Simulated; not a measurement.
# Cs_Zn in ZnS (F-43m), charge +1

Wanted: the geometry of Cs_Zn at charge +1 in ZnS (F-43m), and the states that it brings. We take a cell of 54 host atoms with 1 Zn taken out and 1 Cs put in.

Program: an electronic-structure code. Level of theory: plane-wave PAW DFT, r2SCAN; relaxation and single points of a defect supercell at fixed charge in a uniform background. Results are calculated unless marked as measured.

## Step 1: Set-up

The cell holds 54 atoms: 26 Zn, 27 S and 1 Cs. Cell: a = 11.435 Å, b = 11.435 Å, c = 11.435 Å, α = 60.0°, β = 60.0°, γ = 60.0°. It derives from ZnS (space group F-43m). Nearest the centre at fractional (0.667, 0.333, 0.667): Cs47 at 0.00 Å, S22 at 2.33 Å, S40 at 2.33 Å, S24 at 2.33 Å, S28 at 2.33 Å, Zn43 at 3.81 Å, Zn35 at 3.81 Å, Zn11 at 3.81 Å. The cell carries charge +1.

Known beforehand: the electronic dielectric constant, 6.09, and the static one, 9.21, computed on the host (DFPT, PBEsol, on the r2SCAN cell), and a cell off the functional's own equilibrium shifts the ionic part.

The cell's shortest repeat is 11.4 Å.

Spin is on, and the cell's moment is fixed at 2 μB.

## Step 2: Geometry, r2SCAN

Each atom starts 0.05 Å or so off its site in a random direction: a symmetric start keeps its symmetry, and would miss off-centre moves and Jahn–Teller distortions. Forces are taken at one point at (¼, ¼, ¼). The cell holds 1 electron fewer than the neutral one, with a uniform background that keeps it neutral on the whole. The moment is locked at 2 μB to get this spin state; other moments, where tried, are runs of their own.

Contents of qp1_M2.relax/input.yaml:

```yaml
crystal:
  lattice:
    - [0.0, 8.08548368, 8.08548368]
    - [8.08548368, 0.0, 8.08548368]
    - [8.08548368, 8.08548368, 0.0]
  atoms:
    - { symbol: Zn, position: [0.0, 0.0, 0.0] }
    - { symbol: S, position: [0.25, 0.25, 0.25] }
    - { symbol: Zn, position: [0.0, 0.0, 0.33333333] }
    - { symbol: S, position: [0.25, 0.25, 0.58333333] }
    - { symbol: Zn, position: [0.0, 0.0, 0.66666667] }
    - { symbol: S, position: [0.25, 0.25, 0.91666667] }
    - { symbol: Zn, position: [0.0, 0.33333333, 0.0] }
    - { symbol: S, position: [0.25, 0.58333333, 0.25] }
    - { symbol: Zn, position: [0.0, 0.33333333, 0.33333333] }
    - { symbol: S, position: [0.25, 0.58333333, 0.58333333] }
    - { symbol: Zn, position: [0.0, 0.33333333, 0.66666667] }
    - { symbol: S, position: [0.25, 0.58333333, 0.91666667] }
    - { symbol: Zn, position: [0.0, 0.66666667, 0.0] }
    - { symbol: S, position: [0.25, 0.91666667, 0.25] }
    - { symbol: Zn, position: [0.0, 0.66666667, 0.33333333] }
    - { symbol: S, position: [0.25, 0.91666667, 0.58333333] }
    - { symbol: Zn, position: [0.0, 0.66666667, 0.66666667] }
    - { symbol: S, position: [0.25, 0.91666667, 0.91666667] }
    - { symbol: Zn, position: [0.33333333, 0.0, 0.0] }
    - { symbol: S, position: [0.58333333, 0.25, 0.25] }
    - { symbol: Zn, position: [0.33333333, 0.0, 0.33333333] }
    - { symbol: S, position: [0.58333333, 0.25, 0.58333333] }
    - { symbol: Zn, position: [0.33333333, 0.0, 0.66666667] }
    - { symbol: S, position: [0.58333333, 0.25, 0.91666667] }
    - { symbol: Zn, position: [0.33333333, 0.33333333, 0.0] }
    - { symbol: S, position: [0.58333333, 0.58333333, 0.25] }
    - { symbol: Zn, position: [0.33333333, 0.33333333, 0.33333333] }
    - { symbol: S, position: [0.58333333, 0.58333333, 0.58333333] }
    - { symbol: Zn, position: [0.33333333, 0.33333333, 0.66666667] }
    - { symbol: S, position: [0.58333333, 0.58333333, 0.91666667] }
    - { symbol: Zn, position: [0.33333333, 0.66666667, 0.0] }
    - { symbol: S, position: [0.58333333, 0.91666667, 0.25] }
    - { symbol: Zn, position: [0.33333333, 0.66666667, 0.33333333] }
    - { symbol: S, position: [0.58333333, 0.91666667, 0.58333333] }
    - { symbol: Zn, position: [0.33333333, 0.66666667, 0.66666667] }
    - { symbol: S, position: [0.58333333, 0.91666667, 0.91666667] }
    - { symbol: Zn, position: [0.66666667, 0.0, 0.0] }
    - { symbol: S, position: [0.91666667, 0.25, 0.25] }
    - { symbol: Zn, position: [0.66666667, 0.0, 0.33333333] }
    - { symbol: S, position: [0.91666667, 0.25, 0.58333333] }
    - { symbol: Zn, position: [0.66666667, 0.0, 0.66666667] }
    - { symbol: S, position: [0.91666667, 0.25, 0.91666667] }
    - { symbol: Zn, position: [0.66666667, 0.33333333, 0.0] }
    - { symbol: S, position: [0.91666667, 0.58333333, 0.25] }
    - { symbol: Zn, position: [0.66666667, 0.33333333, 0.33333333] }
    - { symbol: S, position: [0.91666667, 0.58333333, 0.58333333] }
    - { symbol: Cs, position: [0.66666667, 0.33333333, 0.66666667] }
    - { symbol: S, position: [0.91666667, 0.58333333, 0.91666667] }
    - { symbol: Zn, position: [0.66666667, 0.66666667, 0.0] }
    - { symbol: S, position: [0.91666667, 0.91666667, 0.25] }
    - { symbol: Zn, position: [0.66666667, 0.66666667, 0.33333333] }
    - { symbol: S, position: [0.91666667, 0.91666667, 0.58333333] }
    - { symbol: Zn, position: [0.66666667, 0.66666667, 0.66666667] }
    - { symbol: S, position: [0.91666667, 0.91666667, 0.91666667] }
  host:
    repeats: [3, 3, 3]
    atoms:
      - { symbol: Zn, position: [0.0, 0.0, 0.0] }
      - { symbol: S, position: [0.75, 0.75, 0.75] }
total_charge: 1
basis:
  ecutwfc: 500
  xc_grid: 2
hamiltonian:
  xc: r2scan
  pseudopotentials: { kind: paw, paw: { folder: soft_1 } }
kpoints:
  mp_grid: { grid: [1, 1, 1], shift: [0.25, 0.25, 0.25] }
magnetization:
  spin_polarized: true
  initial_magnetization: 2
  spin_locking: { lock_magnetization: hard }
scf:
  occupations: { method: fixed }
  max_iter: 80
output:
  forces: true
  charged_corrections:
    epsilon: 6.09
    static_epsilon: 9.21
    defect_position: [0.666667, 0.333333, 0.666667]
relax:
  f_tol: 0.02
  max_steps: 80
  random_displacement: { amplitude: 0.05, seed: 6601 }
checkpoint:
  write: "../qp1_M2.relax.run"
  compress: false
  write_wavefunctions: true
  write_every: 100000
```

Launch:

```sh
$ dft run input.yaml --threads 4 --pin off --max-ram 15073MiB --backend cpu --events-out ev --progress --plain --runs-dir out
```

Numbers of over 12 decimals in the logs are rounded to 6 here.

Output:

```text
[... repeated set-up lines and file paths are left out, and long positions are rounded to six places ...]
Warning: This run holds its total moment fixed (magnetization.spin_locking.lock_magnetization: hard) and mixes its density by anderson or broyden (scf.mixing.algorithm, typed or taken by auto). [...]
Engine: dft, aarch64-unknown-linux-gnu
Pseudopotentials: kind: paw
Pseudopotential: Zn, paw, valence charge 12, recommended cutoff 500 eV (meta_gga), soft_1/Zn.paw
Pseudopotential: S, paw, valence charge 6, recommended cutoff 500 eV (meta_gga), soft_1/S.paw
Pseudopotential: Cs, paw, valence charge 9, recommended cutoff 500 eV (meta_gga), soft_1/Cs.paw
Functional definition: r2SCAN
  parameter k0 = 0.174
  parameter k1 = 0.065
  parameter a1 = 4.9479
  exchange = r2scan_x(k0 = k0, k1 = k1, a1 = a1)
  correlation = r2scan_c
Crystal: 54 atoms, lattice volume = 1057.178 Å³
Basis set: ecut = 500 eV, 26813 PW (Γ), exchange–correlation on 180×180×180 points (8 copies of the dense FFT grid, shifted against one another)
Bands: 296, of which v1, the nominal top of the filled ones, is band 241 counted from 1 (240 counted from 0)
Symmetry: 1 space group operations
k-points: 1
Non-local potential: Zn, projectors of the file, l = 0: 2, l = 1: 2, l = 2: 3, l = 3: 1
Non-local potential: S, projectors of the file, l = 0: 2, l = 1: 2, l = 2: 1
Non-local potential: Cs, projectors of the file, l = 0: 3, l = 1: 2, l = 2: 2, l = 3: 2
PAW form: soft (Blöchl's): semilocal exchange-correlation on the pseudo side does not see the compensation charge
PAW frozen core: Zn, regenerated for the run's functional (the file was generated under x = pbe(κ = 0.804, μ = 0.219515), c = pbe(β = 0.066725))
PAW frozen core: S, regenerated for the run's functional (the file was generated under x = pbe(κ = 0.804, μ = 0.219515), c = pbe(β = 0.066725))
PAW frozen core: Cs, regenerated for the run's functional (the file was generated under x = pbe(κ = 0.804, μ = 0.219515), c = pbe(β = 0.066725))
PAW one-centre angular grid: Zn, 590 points (default); XC on 160 Gauss nodes
PAW one-centre angular grid: S, 302 points (default); XC on 160 Gauss nodes
PAW one-centre angular grid: Cs, 302 points (default); XC on 160 Gauss nodes
Initial density: superposition of atomic densities (chi_scale 0.1, normalization cell, long waves kept (reshape's long-wave potential 0.06 eV rms))
Starting moments: Σ|m| = 2 μB on 54 of 54 sites
Initial wavefunctions: pseudopotential atomic-orbital guess
Functional: x = r2scan, c = r2scan; τ floored in thin density (d = 2e-4 eV/Å³)
SCF iter   1: F=—  HF=-116660.136044 eV  |F-HF|=—  |Δ(HF+E_count)|=         —  Δρ=3.14e-2 (↑2.88e-2 ↓3.14e-2)  dr2=3.63e1  dr2_τ=1.65e-1  dr2_m=5.37e-2  M=2.000 μB ∫|m|=2.032 μB  β_m=1.20  ethr=3.10e-3  ⟨swp⟩=7.0  Hψ=2660  notcnv=0  defer=98
preconditioner: auto → Resta (q_TF=auto, 2.394 Å⁻¹)  ε∞=5.4  [insulator: Δε(μ)=0.270 eV  Ē_g=11.901 eV  n_scr=258 (ndim 8)  ℏωp=25.1 eV  f_vac=0.000  ε∞_Penn≈5.4]
spin=Collinear: Resta preconditioning applied to the charge; magnetization (m = ρ↑ − ρ↓) channel mixes plain (no charge-response kernel on spin).
SCF iter   2: F=—  HF=-116655.540492 eV  |F-HF|=—  |Δ(HF+E_count)|=    4.60e0  Δρ=1.73e-2 (↑1.73e-2 ↓1.71e-2)  dr2=9.79e0  dr2_τ=3.20e-2  dr2_m=1.23e-1  M=2.000 μB ∫|m|=2.292 μB  β_m=1.20  ethr=3.10e-3  ⟨swp⟩=3.0  Hψ=1012  notcnv=0  defer=106  κ⁻¹=1.0e0(r=1)
SCF iter   3: F=—  HF=-116655.327531 eV  |F-HF|=—  |Δ(HF+E_count)|=   2.13e-1  Δρ=8.55e-3 (↑8.23e-3 ↓8.55e-3)  dr2=2.51e0  dr2_τ=6.31e-3  dr2_m=3.40e-2  M=2.000 μB ∫|m|=2.302 μB  β_m=1.20  ethr=2.03e-3  ⟨swp⟩=3.5  Hψ=990  notcnv=0  defer=105  κ⁻¹=7.3e-2(r=2)
SCF iter   4: F=—  HF=-116655.227175 eV  |F-HF|=—  |Δ(HF+E_count)|=   1.00e-1  Δρ=4.35e-3 (↑4.35e-3 ↓4.12e-3)  dr2=7.11e-1  dr2_τ=2.18e-3  dr2_m=8.31e-3  M=2.000 μB ∫|m|=2.169 μB  β_m=1.20  ethr=5.20e-4  ⟨swp⟩=2.5  Hψ=1106  notcnv=0  defer=106  κ⁻¹=2.7e-2(r=3)
SCF iter   5: F=—  HF=-116655.309027 eV  |F-HF|=—  |Δ(HF+E_count)|=   8.19e-2  Δρ=2.31e-3 (↑2.01e-3 ↓2.31e-3)  dr2=1.71e-1  dr2_τ=9.07e-4  dr2_m=5.90e-3  M=2.000 μB ∫|m|=2.136 μB  β_m=1.20  ethr=1.48e-4  ⟨swp⟩=3.0  Hψ=980  notcnv=0  defer=106  κ⁻¹=5.7e-3(r=4)
SCF iter   6: F=—  HF=-116655.356159 eV  |F-HF|=—  |Δ(HF+E_count)|=   4.71e-2  Δρ=3.01e-3 (↑1.46e-3 ↓3.01e-3)  dr2=2.49e-1  dr2_τ=1.09e-3  dr2_m=1.17e-2  M=2.000 μB ∫|m|=2.131 μB  β_m=1.20  ethr=3.55e-5  ⟨swp⟩=2.5  Hψ=979  notcnv=0  defer=106  κ⁻¹=2.1e-3(r=5)
SCF iter   7: F=—  HF=-116655.352201 eV  |F-HF|=—  |Δ(HF+E_count)|=   3.96e-3  Δρ=2.97e-3 (↑1.48e-3 ↓2.97e-3)  dr2=2.28e-1  dr2_τ=1.14e-3  dr2_m=1.24e-2  M=2.000 μB ∫|m|=2.137 μB  β_m=1.20  ethr=3.55e-5  ⟨swp⟩=2.0  Hψ=705  notcnv=0  defer=106  κ⁻¹=3.2e-5(r=6)
SCF iter   8: F=—  HF=-116655.356977 eV  |F-HF|=—  |Δ(HF+E_count)|=   4.78e-3  Δρ=3.69e-3 (↑1.52e-3 ↓3.69e-3)  dr2=3.29e-1  dr2_τ=2.15e-3  dr2_m=2.37e-2  M=2.000 μB ∫|m|=2.158 μB  β_m=1.20  ethr=3.55e-5  ⟨swp⟩=3.0  Hψ=981  notcnv=0  defer=106  κ⁻¹=3.2e-5(r=7)
SCF iter   9: F=—  HF=-116655.335578 eV  |F-HF|=—  |Δ(HF+E_count)|=   2.14e-2  Δρ=1.12e-3 (↑1.12e-3 ↓1.00e-3)  dr2=3.11e-2  dr2_τ=2.39e-4  dr2_m=1.95e-3  M=2.000 μB ∫|m|=2.154 μB  β_m=1.20  ethr=3.55e-5  ⟨swp⟩=4.0  Hψ=1515  notcnv=0  defer=106  κ⁻¹=2.9e-5(r=8)
SCF iter  10: F=—  HF=-116655.342709 eV  |F-HF|=—  |Δ(HF+E_count)|=   7.13e-3  Δρ=1.48e-3 (↑5.35e-4 ↓1.48e-3)  dr2=4.13e-2  dr2_τ=4.36e-4  dr2_m=5.27e-3  M=2.000 μB ∫|m|=2.145 μB  β_m=1.20  ethr=6.46e-6  ⟨swp⟩=3.0  Hψ=981  notcnv=0  defer=106  κ⁻¹=9.0e-5(r=8)
SCF iter  11: F=—  HF=-116655.348848 eV  |F-HF|=—  |Δ(HF+E_count)|=   6.14e-3  Δρ=1.45e-3 (↑2.91e-4 ↓1.45e-3)  dr2=4.15e-2  dr2_τ=4.11e-4  dr2_m=4.88e-3  M=2.000 μB ∫|m|=2.137 μB  β_m=1.20  ethr=6.46e-6  ⟨swp⟩=3.0  Hψ=981  notcnv=0  defer=106  κ⁻¹=3.0e-4(r=8)
SCF iter  12: F=—  HF=-116655.350812 eV  |F-HF|=—  |Δ(HF+E_count)|=   1.96e-3  Δρ=3.65e-4 (↑1.43e-4 ↓3.65e-4)  dr2=2.82e-3  dr2_τ=3.25e-5  dr2_m=3.48e-4  M=2.000 μB ∫|m|=2.135 μB  β_m=1.20  ethr=6.46e-6  ⟨swp⟩=3.5  Hψ=1433  notcnv=0  defer=106  κ⁻¹=5.7e-4(r=8)
SCF iter  13: F=—  HF=-116655.351921 eV  |F-HF|=—  |Δ(HF+E_count)|=   1.11e-3  Δρ=1.45e-4 (↑9.72e-5 ↓1.45e-4)  dr2=5.37e-4  dr2_τ=4.23e-6  dr2_m=2.96e-5  M=2.000 μB ∫|m|=2.135 μB  β_m=1.20  ethr=5.85e-7  ⟨swp⟩=2.5  Hψ=1343  notcnv=0  defer=106  κ⁻¹=2.8e-4(r=8)
SCF iter  14: F=—  HF=-116655.352078 eV  |F-HF|=—  |Δ(HF+E_count)|=   1.58e-4  Δρ=8.86e-5 (↑7.66e-5 ↓8.86e-5)  dr2=2.64e-4  dr2_τ=9.40e-7  dr2_m=2.60e-6  M=2.000 μB ∫|m|=2.134 μB  β_m=1.20  ethr=1.11e-7  ⟨swp⟩=3.0  Hψ=1186  notcnv=0  defer=106  κ⁻¹=7.0e-5(r=8)
[...]
relax step  12: F+E_penalty+E_count = -116663.62805942 eV  Δ(F+E_penalty+E_count) = -7.994e-3 eV  max|allowed force component| = 8.631e-2 eV/Å  Δτ_max = 0.1019 Å  (9 SCF iters, dr2 threshold 2.42e-5 eV, accepted)
relax step  13: F+E_penalty+E_count = -116663.63299125 eV  Δ(F+E_penalty+E_count) = -4.932e-3 eV  max|allowed force component| = 1.848e-2 eV/Å  Δτ_max = 0.0212 Å  (10 SCF iters, dr2 threshold 1.16e-6 eV, accepted)
iter 1 solved again at ethr=5.80e-11 eV; its pass at ethr=3.10e-3 eV (dr2=2.80e-7 eV) is discarded
SCF iter   1: F=—  HF=-116663.632991 eV  |F-HF|=—  |Δ(HF+E_count)|=         —  Δρ=2.64e-6 (↑2.42e-6 ↓2.64e-6)  dr2=2.79e-7  dr2_τ=1.11e-9  dr2_m=2.79e-9  M=2.000 μB ∫|m|=2.245 μB  β_m=1.20  ethr=5.80e-11  ⟨swp⟩=1.0  Hψ=1498  notcnv=0  defer=98
SCF iter   2: F=—  HF=-116663.632991 eV  |F-HF|=—  |Δ(HF+E_count)|=   4.94e-8  Δρ=1.93e-6 (↑1.85e-6 ↓1.93e-6)  dr2=1.75e-7  dr2_τ=4.87e-10  dr2_m=3.93e-10  M=2.000 μB ∫|m|=2.245 μB  β_m=1.20  ethr=5.80e-11  ⟨swp⟩=2.0  Hψ=526  notcnv=0  defer=98  κ⁻¹=1.0e0(r=1)
SCF iter   3: F=—  HF=-116663.632991 eV  |F-HF|=—  |Δ(HF+E_count)|=   6.38e-8  Δρ=8.01e-7 (↑8.01e-7 ↓7.97e-7)  dr2=3.64e-8  dr2_τ=2.71e-10  dr2_m=1.10e-9  M=2.000 μB ∫|m|=2.245 μB  β_m=1.20  ethr=2.07e-11  ⟨swp⟩=2.0  Hψ=2053  notcnv=0  κ⁻¹=7.4e-2(r=2)
SCF iter   4: F=-116663.632991 eV  HF=-116663.632991 eV  |F-HF|=4.38e-9  |Δ(HF+E_count)|=   1.51e-8  Δρ=6.77e-7 (↑4.77e-7 ↓6.77e-7)  dr2=2.48e-8  dr2_τ=8.65e-11  dr2_m=4.46e-10  M=2.000 μB ∫|m|=2.245 μB  ethr=7.55e-12  ⟨swp⟩=3.0  Hψ=1560  notcnv=0
SCF 14 converged in 4 iterations: F = -116663.632991 eV  dr2 = 2.48e-8
relax step  14: F+E_penalty+E_count = -116663.63299134 eV  Δ(F+E_penalty+E_count) = -8.482e-8 eV  max|allowed force component| = 1.836e-2 eV/Å  Δτ_max = 0.0000 Å  (4 SCF iters, accepted)
NSCF: frozen V_eff on 1 k-points
the band table was solved once a step of the walk had ended and its energy, with any forces and stress, was formed, with the checks that follow a solve (2625 applications of the Hamiltonian). They found nothing against the state; [...]
iter 1 solved again at ethr=5.14e-12 eV; its pass at ethr=3.10e-3 eV (dr2=2.48e-8 eV) is discarded
SCF iter   1: F=—  HF=-116663.632991 eV  |F-HF|=—  |Δ(HF+E_count)|=         —  Δρ=6.78e-7 (↑4.77e-7 ↓6.78e-7)  dr2=2.48e-8  dr2_τ=8.68e-11  dr2_m=4.51e-10  M=2.000 μB ∫|m|=2.245 μB  β_m=1.20  ethr=5.14e-12  ⟨swp⟩=2.0  Hψ=2124  notcnv=0
SCF iter   2: F=-116663.632991 eV  HF=-116663.632991 eV  |F-HF|=3.46e-9  |Δ(HF+E_count)|=   1.47e-9  Δρ=4.80e-7 (↑4.14e-7 ↓4.80e-7)  dr2=1.71e-8  dr2_τ=2.66e-11  dr2_m=4.30e-11  M=2.000 μB ∫|m|=2.245 μB  ethr=5.14e-12  ⟨swp⟩=3.0  Hψ=1555  notcnv=0
SCF 15 converged in 2 iterations: F = -116663.632991 eV  dr2 = 1.71e-8
NSCF: frozen V_eff on 1 k-points
the band table was solved once a step of the walk had ended and its energy, with any forces and stress, was formed, with the checks that follow a solve (1816 applications of the Hamiltonian). They found nothing against the state; [...]
SCF converged after 2 iterations
Stability not checked: this state was not tested for a lower state beside it, because the mixer in use, unlike msr1, does not test its closes by its own steps (another_mixer; see scf.mixing.algorithm and scf.lower_state_search)
Magnetization: 2.0000 μB (242.0000 up, 240.0000 down)
Absolute magnetization: 2.2491 μB (∫|ρ↑−ρ↓|, with the PAW one-centre terms)
Spin contamination: 0.0083 ħ² per cell (⟨S²⟩ above its minimum at these occupations)
Per-site moments (μB) at R_I (Å): [(0.000476151, 0.961017), (0.097602, 0.958628), (0.000145253, 0.961428), [... 51 left out ...]
Free energy (F): -116663.632991 eV
Harris-Foulkes:  -116663.632991 eV  (|F-HF|=3.46e-9)
Internal energy: -116663.632991 eV  (E = F + TS)
E sigma→0 (E₀):  -116663.632991 eV
Fermi energy:    5.827240 (↑ 5.827240, ↓ 5.694016) eV
--- Per-component energies (eV) ---
  E_band       = 23.101120
  E_kinetic    = 6810.345003
  E_local      = -59743.267599  (includes V_loc(G=0)·N_el)
  E_nonlocal   = 22430.303222
  E_hartree    = 22922.088988
  E_xc         = -4254.246370
  E_vxc        = -3890.162865  (∫ρ·V_xc dr)
  E_paw        = -71567.199744  (= ΣΔE_a)
  E_vpaw       = -11616.115192  (= ΣTr[D̂ρ^β])
  E_aug_tail   = 0.001862  (compensation charges beyond the density's cutoff)
  E_vtau       = 187.818767  (kinetic-family band-sum trace: ∫τ·v_τ [+ j·A + Jᵃ·Aᵃ] dr)
  E_ewald      = -33253.996493
  E_core_change = -7.661860  (= ΣΔE_core)
  E_smearing   = -0.000000  (= −TS)
  E_closure    = 0.000000  (closes the sum)
  E_deformation_potential = 12.283164  (in the stress; not in F)
  Σ components = -116663.632991   (vs F -116663.632991, Δ=0.00e0)
--- Forces (eV/Å), atoms counted from 1 ---
  atom   1  Zn     0.01354992    -0.00592753     0.00844400
  atom   2  S      0.00571225    -0.00168804    -0.00976418
  [... 8 atoms left out ...]
  atom  11  Zn     0.00950658    -0.00263021    -0.00398254
  [... 10 atoms left out ...]
  atom  22  S      0.00475092    -0.00119763    -0.00148051
  [... 1 atom left out ...]
  atom  24  S     -0.00712342    -0.01831851     0.00459284
  atom  25  Zn     0.00877097     0.01835337     0.00642406
  [... 2 atoms left out ...]
  atom  28  S     -0.00738427     0.00563126    -0.01799105
  [... 6 atoms left out ...]
  atom  35  Zn     0.00266033     0.00452051     0.01479518
  [... 4 atoms left out ...]
  atom  40  S     -0.00135509     0.00518684     0.00396439
  [... 2 atoms left out ...]
  atom  43  Zn    -0.00188026     0.00637018     0.01230741
  [... 3 atoms left out ...]
  atom  47  Cs     0.00697536    -0.00357635    -0.00339091
  [... 5 atoms left out ...]
  atom  53  Zn    -0.00209726     0.00667087     0.00311850
  [... 1 atom left out ...]
  max |Σ_I F_I| component: 1.24e-3 eV/Å
--- Charged-cell corrections in eV (Makov–Payne, q = +1.000 e, ε = 9.210) ---
  F (periodic)     = -116663.632991  (uncorrected; the corrections below are reported, never added to it)
  E_corr1          = +0.221642  (monopole, q²α_M/2εL)
  F Makov-Payne    = -116663.411349  (F + E_corr1; no measured alignment; for a localised charge, not one spread in a band: unchecked)
  no potential alignment in this run, which stands beside a crystal: run the host's input off dft write-host-input, and read the two finished runs by dft place-levels (neither reads a slab, a wire or a sheet, whose cell leaves a vacuum)
--- Band table (eV) ---
  k-point 0 ↑: bands = ["-14.9666", "-7.9940", "-7.5850", "-7.5420", [... 288 left out ...] "13.0738", "13.0766", "13.1946", "13.2237"]
  k-point 0 ↓: bands = ["-14.8870", "-7.8858", "-7.5095", "-7.3248", [... 288 left out ...] "13.0904", "13.0948", "13.2321", "13.2517"]
--- Relaxed structure (14 steps of the walk, 14 accepted, 0 SCFs on fresh bases) ---
  F+E_penalty+E_count = -116663.63299134 eV   max|allowed force component| = 1.836e-2 eV/Å
  atoms:
    - { symbol: Zn, position: [-0.001323, -0.002992, -0.000774] }
    - { symbol: S, position: [0.249974, 0.249209, 0.253241] }
    [... 8 atoms left out ...]
    - { symbol: Zn, position: [0.017470, 0.329933, 0.663177] }
    [... 10 atoms left out ...]
    - { symbol: S, position: [0.585353, 0.252957, 0.586134] }
    [... 1 atom left out ...]
    - { symbol: S, position: [0.553964, 0.214613, 1.001173] }
    - { symbol: Zn, position: [0.320881, 0.330642, 0.004638] }
    [... 2 atoms left out ...]
    - { symbol: S, position: [0.553859, 0.668211, 0.547773] }
    [... 6 atoms left out ...]
    - { symbol: Zn, position: [0.320760, 0.671736, 0.663840] }
    [... 4 atoms left out ...]
    - { symbol: S, position: [0.990354, 0.221624, 0.554821] }
    [... 2 atoms left out ...]
    - { symbol: Zn, position: [0.663011, 0.328525, 0.021238] }
    [... 3 atoms left out ...]
    - { symbol: Cs, position: [0.688371, 0.366762, 0.699751] }
    [... 5 atoms left out ...]
    - { symbol: Zn, position: [0.663138, 0.687926, 0.661835] }
    [... 1 atom left out ...]
```

Elapsed: 21 min, on 4 threads of Arm Neoverse V1, shared host; peak memory 4.9 GiB; 85 min of CPU time.

Step by step:

```tsv
step	energy less that of the first step (eV)	largest force component (eV/Å)
1	0.0000	5.0245
2	-4.2362	3.1830
3	-6.6062	1.7108
4	-7.7631	0.6520
5	-8.0266	0.2597
6	-8.1213	0.1236
7	-8.1732	0.1350
8	-8.1977	0.0800
9	-8.2216	0.1341
10	-8.2495	0.0955
11	-8.2679	0.2185
12	-8.2759	0.0863
13	-8.2808	0.0185
14	-8.2808	0.0184
```

The atoms that moved most (Å, from the sites as typed, ahead of the random displacement, the mean shift of all atoms taken out):

```tsv
atom	dx	dy	dz	length
Cs47	0.532	0.441	0.443	0.821
S28	0.393	-0.528	0.445	0.794
S24	0.391	0.444	-0.527	0.792
S40	-0.466	0.363	0.363	0.694
Zn43	0.127	0.140	-0.072	0.202
Zn53	0.127	-0.069	0.140	0.202
Zn37	-0.116	0.034	-0.126	0.174
Zn51	-0.115	-0.125	0.036	0.174
```

The largest force component ends at 0.0184 eV/Å, within the tolerance of 0.02 eV/Å. The energy fell by 8.28 eV, counted from the randomly displaced start.

Neighbours of Cs47 at the end:

```tsv
atom	distance (Å)
S28	2.941
S24	2.941
S40	2.953
S22	3.086
Zn53	3.351
Zn43	3.353
Zn11	3.396
S30	3.637
```

(Part 1 of 2 ends here.)

[Logs are printed without paths, hosts, clocks, repeated set-up lines and the standing remarks that a program may print on its own settings, such as how far it seeks lower states.]

[Hosts, paths, dates, database ids (printed as entryN), source tags and the programs' standing remarks are cut or masked in the printed files.]

[A defect's name tells the site on which it was built; relaxed atoms can leave that site.]

[For some hosts the program warned that the k-mesh of the response run may be too coarse for force constants and the static dielectric constant; such warnings are not shown here.]
